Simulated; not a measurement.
# Bands, cutoff and cost in G0W0 for SrHfO3 (P4mm), part 2 of 2

Wanted: a G0W0 gap for SrHfO3 (P4mm) that is converged in bands and cutoff, or an estimate of the limit.

G0W0 on LDA, plane waves, PAW; PAW set soft_1. Known limits of the many-body steps: not at the basis limit; no spin-orbit coupling; coarse k mesh.

So far. Step 4 (562 empty bands, screening to 230 eV): Against the run with 4×4×4 mesh, 261 empty bands, screening to 138 eV, PAW set soft_1 files, the gap moves by +0.10 eV.

## 5. Changing the frequency model: 4×4×4 mesh, 261 empty bands, screening to 138 eV, plasmon pole, PAW set soft_1 files

A plasmon pole stands in for the full frequency dependence of the screening; this run shows what that costs in accuracy. Bands and cutoff differ from the step before, so it is read against an earlier run that matches them.

input.yaml reads:

```yaml
crystal:
  lattice:
    - [4.138109, 0.0, 0.0]
    - [0.0, 4.138109, 0.0]
    - [0.0, 0.0, 4.146736]
  atoms:
    - { symbol: Sr, position: [0.5, 0.5, 0.514816] }
    - { symbol: Hf, position: [0.0, 0.0, 0.992819] }
    - { symbol: O, position: [0.5, 0.0, 0.975217] }
    - { symbol: O, position: [0.0, 0.5, 0.975217] }
    - { symbol: O, position: [0.0, 0.0, 0.485932] }
kpoints:
  mp_grid: { grid: [4, 4, 4] }
hamiltonian:
  xc: lda
  pseudopotentials: { kind: paw, paw: { folder: soft_1 }, xc_functional: pbe }
scf:
  occupations: { method: fixed }
gw:
  n_empty_bands: 261
  ecut_chi: 138
  qp_bands: [v2, c2]
  qp_kpoints: band_edges
  screening: { model: godby_needs }
```

Run with:

```console
$ dft run input.yaml --threads 3 --pin off --max-ram 92160MiB --backend cuda --events-out ev --progress --plain --runs-dir out --devices 1 --max-vram 13GiB
```

Numbers of over 12 decimals in the logs are rounded to 6 here.

The program printed:

```text
GPUs: using 1 of 1 available (devices: 1).
[...]
GPU FFT provider: cuFFT
GPU libraries: cuBLAS 13.8.2, cuFFT 12.4.0, cuSOLVER 12.3.4
Crystal: 5 atoms, lattice volume = 71.008 Å³
Basis set: ecut = 420 eV, 1357 PW (Γ)
Bands: 33, of which v1, the nominal top of the filled ones, is band 27 counted from 1 (26 counted from 0)
Symmetry: 8 space group operations
[...]
k-points: 18 of 64 (time reversal used)
[...]
1    29     14.6691   -11.3845    -4.5111   -17.2664  0.8340    16.0477    16.0399  root
[...]
17    26      9.7404   -25.5955     4.3877   -20.6954  0.7804     9.2267     9.2281  root
    17    27      9.7404   -25.5955     4.3877   -20.6954  0.7804     9.2267     9.2281  root
    17    28     15.8641    -7.5520    -4.5786   -13.4330  0.8505    17.1742    17.1666  root
    17    29     15.8641    -7.5520    -4.5786   -13.4330  0.8505    17.1742    17.1666  root
[key lines of the parts left out:]
SCF converged after 10 iterations
Free energy (F): -20597.068840 eV
Fermi energy:    9.740438 eV
```

It took 24 s on 1 × NVIDIA H100 80GB HBM3 (shared by 6 runs) with 3 threads of AMD EPYC 7R13 (Zen 3), shared host; peak memory 1.5 GiB; 44 s of CPU time.

This step gave:

- bands summed: 288
- plasmon-pole fit frequency: 32.38 eV
- RPA ε∞ on this mesh (eigenvalues): 4.412, 4.413, 4.413
- plane waves in the screening matrix: 251
- G0W0 gap on the mesh: 5.365 eV
- k of the valence top: -0.5, -0.5, -0.5
- k of the conduction bottom: 0, 0, 0
- starting gap on the mesh: 3.607 eV
- least direct G0W0 gap on the computed points: 5.655 eV

Against the run with 4×4×4 mesh, 261 empty bands, screening to 138 eV, PAW set soft_1 files, the gap moves by −0.020 eV.

## 6. Changing the files: 4×4×4 mesh, 261 empty bands, screening to 138 eV, hard PAW files

Other atomic data (hard PAW) test the pseudisation: the cutoff goes from 420 to 930 eV, with the same valence electrons.

This step: G0W0 on LDA, plane waves, PAW.

Edit input.yaml of step 5 so:

```diff
@@ -15,3 +15,3 @@
   xc: lda
-  pseudopotentials: { kind: paw, paw: { folder: soft_1 }, xc_functional: pbe }
+  pseudopotentials: { kind: paw, source: dft }
 scf:
@@ -23,2 +23,2 @@
   qp_kpoints: band_edges
-  screening: { model: godby_needs }
+  screening: { model: contour_deformation }
```

The program printed:

```text
GPUs: using 1 of 1 available (devices: 1).
[...]
GPU FFT provider: cuFFT
GPU libraries: cuBLAS 13.8.2, cuFFT 12.4.0, cuSOLVER 12.3.4
Crystal: 5 atoms, lattice volume = 71.008 Å³
Basis set: ecut = 930 eV, 4577 PW (Γ)
Bands: 33, of which v1, the nominal top of the filled ones, is band 27 counted from 1 (26 counted from 0)
Symmetry: 8 space group operations
[...]
k-points: 18 of 64 (time reversal used)
[...]
1    29     14.7603   -11.3806    -4.5901   -17.2615  0.8065    16.0693    16.0511  root
[...]
17    26      9.8335   -25.5945     4.3200   -20.6943  0.7512     9.2491     9.2534  root
    17    27      9.8335   -25.5945     4.3200   -20.6943  0.7512     9.2491     9.2534  root
    17    28     15.9568    -7.5534    -4.5872   -13.4351  0.8277    17.2690    17.2514  root
    17    29     15.9568    -7.5534    -4.5872   -13.4351  0.8277    17.2690    17.2514  root
[key lines of the parts left out:]
SCF converged after 10 iterations
Free energy (F): -20612.053340 eV
Fermi energy:    9.833482 eV
```

Wall time 32 s (1 × NVIDIA H100 80GB HBM3 (shared by 6 runs) with 3 threads); peak memory 1.7 GiB; 54 s of CPU time.

This step gave:

| Property | Result |
| --- | --- |
| bands summed | 288 |
| RPA ε∞ on this mesh (eigenvalues) | 4.415, 4.416, 4.416 |
| plane waves in the screening matrix | 251 |
| G0W0 gap on the mesh | 5.394 eV |
| k of the valence top | -0.5, -0.5, -0.5 |
| k of the conduction bottom | 0, 0, 0 |
| starting gap on the mesh | 3.601 eV |
| least direct G0W0 gap on the computed points | 5.687 eV |

Against the run with 4×4×4 mesh, 261 empty bands, screening to 138 eV, PAW set soft_1 files, the gap moves by +0.010 eV.

## 7. Side by side

Times are wall times on 1 × NVIDIA H100 80GB HBM3 (shared by 6 runs) with 3 threads of AMD EPYC 7R13 (Zen 3), shared host, good to a factor of about two.

```tsv
mesh	files	frequency	bands summed	cutoff (eV)	start (eV)	G0W0 (eV)	time	host memory (GiB)
4×4×4	PAW set soft_1	contour deformation	119	69	3.607	5.355	15 s	1.1
4×4×4	PAW set soft_1	contour deformation	288	138	3.607	5.385	22 s	1.4
4×4×4	PAW set soft_1	contour deformation	589	230	3.607	5.481	38 s	2.1
4×4×4	PAW set soft_1	plasmon pole	288	138	3.607	5.365	24 s	1.5
4×4×4	hard PAW	contour deformation	288	138	3.601	5.394	32 s	1.7
```

The parts of the quasiparticle energy at the two band edges (eV; QP = start + Σx + Σc − Vxc):

```tsv
run	edge	start	Σx	Σc	Vxc	Z	QP
119 bands	valence top	9.74	-25.60	4.66	-20.70	0.76	9.50
119 bands	conduction bottom	13.35	-9.74	-4.27	-15.53	0.83	14.86
288 bands	valence top	9.74	-25.60	4.34	-20.70	0.75	9.18
288 bands	conduction bottom	13.35	-9.74	-4.56	-15.53	0.82	14.57
589 bands	valence top	9.74	-25.60	4.13	-20.70	0.75	8.97
589 bands	conduction bottom	13.35	-9.74	-4.68	-15.53	0.82	14.45
```

## 8. Results

```
119 bands, 69 eV                    : 5.355 eV
288 bands, 138 eV                   : 5.385 eV
589 bands, 230 eV                   : 5.481 eV
estimated limit in bands and cutoff : 5.57 eV
mesh and start                      : 4×4×4, LDA
```

What this shows: A line in one over the bands through the two highest rungs gives 5.57 eV, +0.09 eV from the top rung; the pair below gives 5.41 eV, so the estimate is still climbing. The rungs stand 0.22 eV (119 bands), 0.19 eV (288 bands) and 0.09 eV (589 bands) from it. From 119 to 589 bands the gap moves by +0.13 eV while the time grows 2.5-fold. Σc changes by −0.53 eV at the valence top and −0.40 eV at the conduction bottom, so the levels themselves move more than the gap between them. The plasmon-pole model gives −0.02 eV against contour deformation, 1 % of the correction, and saved no time in this program. Hard PAW files move the gap by +0.01 eV at equal bands and cutoff, −0.01 eV of it in the start. The 4×4×4 mesh is coarse for this cell (its supercell is 17 Å along the shortest edge). The RPA ε∞ on it, from the LDA start, is 4.39; such meshes misread the long-range screening, most where the gap is narrow. The many-body steps are scalar-relativistic: spin-orbit coupling is not in them.

[Paths, hosts, dates, memory and timing lines, banners, echoed tables and standing remarks are left out of the program output.]

[Logs are printed without paths, hosts, clocks, repeated set-up lines and the standing remarks that a program may print on its own settings, such as how far it seeks lower states.]

[Runs of the session that timed out or met a known fault of the program may be left out.]

[Cells called generated may have been cut or substituted from an entry of the Crystallography Open Database or the Materials Project.]

[Hosts, paths, dates, database ids (printed as entryN), source tags and the programs' standing remarks are cut or masked in the printed files.]
